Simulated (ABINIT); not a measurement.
# SnS2 (I-42d): G0W0 with ABINIT, start to end, part 3 of 3

Wanted: ground state, empty states, screening and self-energy for SnS2 (I-42d).

ABINIT 10.8.3; PBEsol and many-body steps on it, plane waves. Known limits of the many-body steps: not at the basis limit; no spin-orbit coupling; coarse k mesh.

So far. Step 4 (Empty states on the mesh, 2×2×2 mesh, 715 bands): On this mesh the gap is 1.853 eV. Step 5 (Screening, 2×2×2 mesh, 459 bands, screening to 157 eV): Local fields lower ε∞ by 23 %. On a Γ-centred mesh this coarse the value itself is usually too large, while a short band sum pulls it down.

## 6. Self-energy, 2×2×2 mesh, 459 bands, screening to 157 eV

The self-energy is evaluated for the states that the input lists, and the levels follow from it, in one-shot runs by the linearised quasiparticle equation.

This step: G0W0 on PBEsol, plane waves, norm-conserving pseudopotentials.

The input, run.abi:

```
acell 3*1.0 Angstrom
rprim 
  -2.963248524800 2.963248524800 4.911119357700
  2.963248524800 -2.963248524800 4.911119357700
  2.963248524800 2.963248524800 -4.911119357700
ntypat 2
znucl 50 16
natom 6
typat 1 1 2 2 2 2
xred 
  0.750000000000 0.250000000000 0.500000000000
  0.000000000000 0.000000000000 0.000000000000
  0.875000000000 0.880262000000 0.505262000000
  0.119738000000 0.625000000000 0.994738000000
  0.375000000000 0.369738000000 0.494738000000
  0.630262000000 0.125000000000 0.005262000000
pp_dirpath "pseudos"
pseudos "Sn.upf, S.upf"
ecut 38
ngkpt 2 2 2
nshiftk 1
shiftk 0 0 0
kptopt 1
chksymbreak 0
istwfk *1
occopt 1
irdwfk 1
optdriver 4
nband 459
gwcalctyp 0
ecutsigx 38
symsigma 1
nkptgw 4
kptgw 
  0.0000000000 0.0000000000 0.0000000000
  0.5000000000 0.0000000000 0.0000000000
  0.5000000000 0.5000000000 0.0000000000
  0.5000000000 0.5000000000 0.5000000000
bdgw 
  32 36
  33 36
  33 36
  33 36
ecuteps 5.77
irdscr 1
ppmodel 1
indata_prefix "in"
outdata_prefix "out"
tmpdata_prefix "tmp"
```

Command:

```sh
$ OMP_NUM_THREADS=1 mpirun -n 4 abinit run.abi > log
```

Numbers of over 12 decimals in the logs are rounded to 6 here.

Log:

```text
.Version 10.8.3 of ABINIT. v10.8.2 released Aug 2026.

 Symmetries : space group I-4 2 d (#122); Bravais tI (body-center tetrag.)
[... echo of the input left out ...]
== DATASET  1 ==================================================================
-   mpi_nproc: 4, omp_nthreads: 1 (-1 if OMP is not activated)

--- !DatasetInfo
iteration_state: {dtset: 1, }
dimensions: {natom: 6, nkpt: 4, mband: 459, nsppol: 1, nspinor: 1, nspden: 1, mpw: 13036, }
cutoff_energies: {ecut:  38.0, pawecutdg:  -1.0, }
electrons: {nelect:   6.80000000E+01, charge:   0.00000000E+00, occopt:   1.00000000E+00, tsmear:   1.00000000E-02, }

 SIGMA: Calculation of the GW corrections

 Based on a program developped by R.W. Godby, V. Olevano, G. Onida, and L. Reining.
 Incorporated in ABINIT by V. Olevano, G.-M. Rignanese, and M. Torrent.
.Using double precision arithmetic ; gwpc =  8

[... cell and pseudopotentials left out ...]
--------------------------------------------------------------------------------

 ==== K-mesh for the wavefunctions ====
 Number of points in the irreducible wedge :     4
[... list of points left out ...]
 Together with  8 symmetry operations and time-reversal symmetry
 yields     8 points in the full Brillouin Zone.

 ==== Q-mesh for screening function ====
 Number of points in the irreducible wedge :     4
[... list of points left out ...]
 Together with  8 symmetry operations and time-reversal symmetry
 yields     8 points in the full Brillouin Zone.

 vcoul_init : cutoff-mode = AUXILIARY_FUNCTION
 q-points for optical limit:   1
     1)      0.000010    0.000020    0.000030
 setmesh: FFT mesh size selected  =   120x  120x  120
          total number of points  =      1728000

 Number of electrons calculated from density =   68.0000; Expected =   68.0000
 average of density, n =  0.058417
 r_s =    1.5988
 omega_plasma =   23.3144 [eV]

 === KS Band Gaps ===
  >>>> For spin  1
   Minimum direct gap =   1.8527 [eV], located at k-point      :   0.0000  0.0000  0.0000
   Fundamental gap    =   1.8527 [eV], Top of valence bands at :   0.0000  0.0000  0.0000
                                       Bottom of conduction at :   0.0000  0.0000  0.0000
 SIGMA fundamental parameters:
 PLASMON POLE MODEL  1
 number of plane-waves for SigmaX                13029
 number of plane-waves for SigmaC and W            767
 number of plane-waves for wavefunctions         13029
 number of bands                                   459
 number of independent spin polarizations            1
 number of spinorial components                      1
 number of k-points in IBZ                           4
 number of q-points in IBZ                           4
 number of symmetry operations                       8
 number of k-points in BZ                            8
 number of q-points in BZ                            8
 number of frequencies for dSigma/dE                 9
 frequency step for dSigma/dE [eV]                0.25
 number of omega for Sigma on real axis              0
 max omega for Sigma on real axis  [eV]           0.00
 zcut for avoiding poles [eV]                     0.10

 EPSILON^-1 parameters (SCR file):
 dimension of the eps^-1 matrix on file            767
 dimension of the eps^-1 matrix used               767
 number of plane-waves for wavefunctions         13029
 number of bands                                   459
 number of q-points in IBZ                           4
 number of frequencies                               2
 number of real frequencies                          1
 number of imag frequencies                          1

 matrix elements of self-energy operator (all in [eV])

 Perturbative Calculation

--- !SelfEnergy_ee
iteration_state: {dtset: 1, }
kpoint     : [   0.000,    0.000,    0.000, ]
spin       : 1
KS_gap     :    1.853
QP_gap     :    3.094
Delta_QP_KS:    1.241
data: !SigmaeeData |
     Band     E0 <VxcDFT>   SigX SigC(E0)      Z dSigC/dE  Sig(E)    E-E0       E
       32   2.038 -13.021 -15.536   1.687   0.775  -0.290 -13.663  -0.642   1.396
       33   2.038 -13.021 -15.536   1.687   0.775  -0.290 -13.663  -0.642   1.396
       34   2.303 -13.182 -15.762   1.748   0.774  -0.292 -13.826  -0.644   1.658
       35   4.155 -11.901  -7.897  -3.256   0.798  -0.254 -11.304   0.596   4.752
       36   5.327 -12.271  -7.908  -3.437   0.800  -0.250 -11.530   0.741   6.068

--- !SelfEnergy_ee
iteration_state: {dtset: 1, }
kpoint     : [   0.500,    0.000,    0.000, ]
spin       : 1
KS_gap     :    3.007
QP_gap     :    4.476
Delta_QP_KS:    1.470
data: !SigmaeeData |
     Band     E0 <VxcDFT>   SigX SigC(E0)      Z dSigC/dE  Sig(E)    E-E0       E
       33   1.842 -12.495 -15.430   2.003   0.772  -0.295 -13.215  -0.720   1.122
       34   2.086 -12.557 -15.384   1.909   0.773  -0.293 -13.267  -0.710   1.376
       35   5.093 -13.422  -9.002  -3.458   0.790  -0.266 -12.662   0.760   5.853
       36   5.324 -13.136  -8.595  -3.527   0.795  -0.258 -12.329   0.807   6.131

--- !SelfEnergy_ee
iteration_state: {dtset: 1, }
kpoint     : [   0.500,    0.500,    0.000, ]
spin       : 1
KS_gap     :    2.652
QP_gap     :    4.086
Delta_QP_KS:    1.435
data: !SigmaeeData |
     Band     E0 <VxcDFT>   SigX SigC(E0)      Z dSigC/dE  Sig(E)    E-E0       E
       33   2.128 -12.732 -15.594   1.942   0.773  -0.294 -13.443  -0.711   1.417
       34   2.128 -12.732 -15.594   1.942   0.773  -0.294 -13.443  -0.711   1.417
       35   4.780 -12.668  -8.442  -3.319   0.798  -0.253 -11.945   0.724   5.504
       36   4.780 -12.668  -8.442  -3.319   0.798  -0.253 -11.945   0.724   5.504

--- !SelfEnergy_ee
iteration_state: {dtset: 1, }
kpoint     : [   0.500,    0.500,    0.500, ]
spin       : 1
KS_gap     :    2.987
QP_gap     :    4.517
Delta_QP_KS:    1.530
data: !SigmaeeData |
     Band     E0 <VxcDFT>   SigX SigC(E0)      Z dSigC/dE  Sig(E)    E-E0       E
       33   1.939 -12.427 -15.435   2.049   0.773  -0.294 -13.169  -0.741   1.197
       34   1.939 -12.427 -15.435   2.049   0.773  -0.294 -13.169  -0.741   1.197
       35   4.926 -12.828  -8.468  -3.373   0.799  -0.251 -12.039   0.789   5.714
       36   4.926 -12.828  -8.468  -3.373   0.799  -0.251 -12.039   0.789   5.714

 New Fermi energy :        1.180835E-01 Ha ,    3.213215E+00 eV

 === QP Band Gaps ===
  >>>> For spin  1
   Minimum direct gap =   3.0935 [eV], located at k-point      :   0.0000  0.0000  0.0000
   Fundamental gap    =   3.0935 [eV], Top of valence bands at :   0.0000  0.0000  0.0000
                                       Bottom of conduction at :   0.0000  0.0000  0.0000

== END DATASET(S) ==============================================================
================================================================================

 -outvars: echo values of variables after computation  --------
           etotal      0.0000000000E+00
            nband         459
             nkpt           4
          spgroup         122
 [... the other variables as echoed above ...]

 Calculation completed.
```

It took 5.7 min on 4 MPI ranks of Arm Neoverse V1, shared host; peak memory 12 GiB; 23 min of CPU time.

Numbers from this step:

* G0W0 gap on the mesh: 3.094 eV
* starting gap on the mesh: 1.853 eV
* k of the valence top: 0, 0, 0
* k of the conduction bottom: 0, 0, 0
* Z at the valence top: 0.774
* Z at the conduction bottom: 0.798
* least direct G0W0 gap on the computed points: 3.094 eV

The gap on the mesh goes from 1.85 eV to 3.09 eV, a correction of +1.24 eV.

Limits: finite bands, cutoff and mesh; no spin-orbit coupling; coarse k mesh. v1 is the top filled band, c1 the lowest empty one. Levels before and after the correction, in eV, zero at the valence-band top of each column:

```csv
,conduction bottom,valence top
Kohn-Sham,1.85,0.00
G0W0,3.09,0.00
```

|  | level | energy (eV) |
| --- | --- | --- |
| Kohn-Sham | Γ v3-v2 | -0.264 |
| Kohn-Sham | Γ v1 | 0.000 |
| Kohn-Sham | Γ c1 | 1.853 |
| Kohn-Sham | Γ c2 | 3.024 |
| G0W0 | Γ v3-v2 | -0.262 |
| G0W0 | Γ v1 | 0.000 |
| G0W0 | Γ c1 | 3.094 |
| G0W0 | Γ c2 | 4.410 |

## 7. Where the time went

Times are wall times on 4 MPI ranks of Arm Neoverse V1, shared host, good to a factor of about two.

```csv
step,time,share,memory (GiB)
ground state,2.3 min,5 %,0.78
bands along the symmetry lines,2.4 min,6 %,0.76
empty states on the mesh,20 min,46 %,1.4
screening,13 min,30 %,14
self-energy,5.7 min,13 %,12
```

## 8. Results

```
PBEsol gap           : 1.85 eV, direct
G0W0 gap on the mesh : 3.09 eV
GW settings          : 2×2×2 mesh, 459 bands, screening to 157 eV, Godby-Needs plasmon pole
known limits         : not at the basis limit; no spin-orbit coupling; coarse k mesh
```

**Reading.** G0W0 moves the gap on the mesh from 1.85 eV to 3.09 eV (+1.24 eV), with Z of 0.77 and 0.80 at the edges. Local fields lower the RPA ε∞ on this mesh from 7.81 to 6.03; a Γ-centred mesh this coarse tends to raise both, most where the direct gap is narrow, while a short band sum lowers them. The dearest step here is «empty states on the mesh». Bands and cutoff are finite, so the gap is not at the basis limit. The miss can reach some tenths of an eV and take either sign; the mesh is an error of its own. The 2×2×2 mesh is coarse for this cell, which bears on the long-range parts of exchange and screening. The many-body steps are scalar-relativistic: spin-orbit coupling is not in them.

[Paths, hosts, dates, memory and timing lines, banners, echoed tables and standing remarks are left out of the program output.]

[Logs are printed without paths, hosts, clocks, repeated set-up lines and the standing remarks that a program may print on its own settings, such as how far it seeks lower states.]

[Runs of the session that timed out or met a known fault of the program may be left out.]

[Hosts, paths, dates, database ids (printed as entryN), source tags and the programs' standing remarks are cut or masked in the printed files.]

[G0W0 gaps are taken among the corrected bands and points alone; a level outside them can change the order at an edge.]

[Where the unnamed code stands beside ABINIT at settings called matched, ABINIT's density can come from a denser mesh and the files from another edition; pairs whose starting gaps differed by over 0.03 eV were left out, so agreement reads better than it is.]
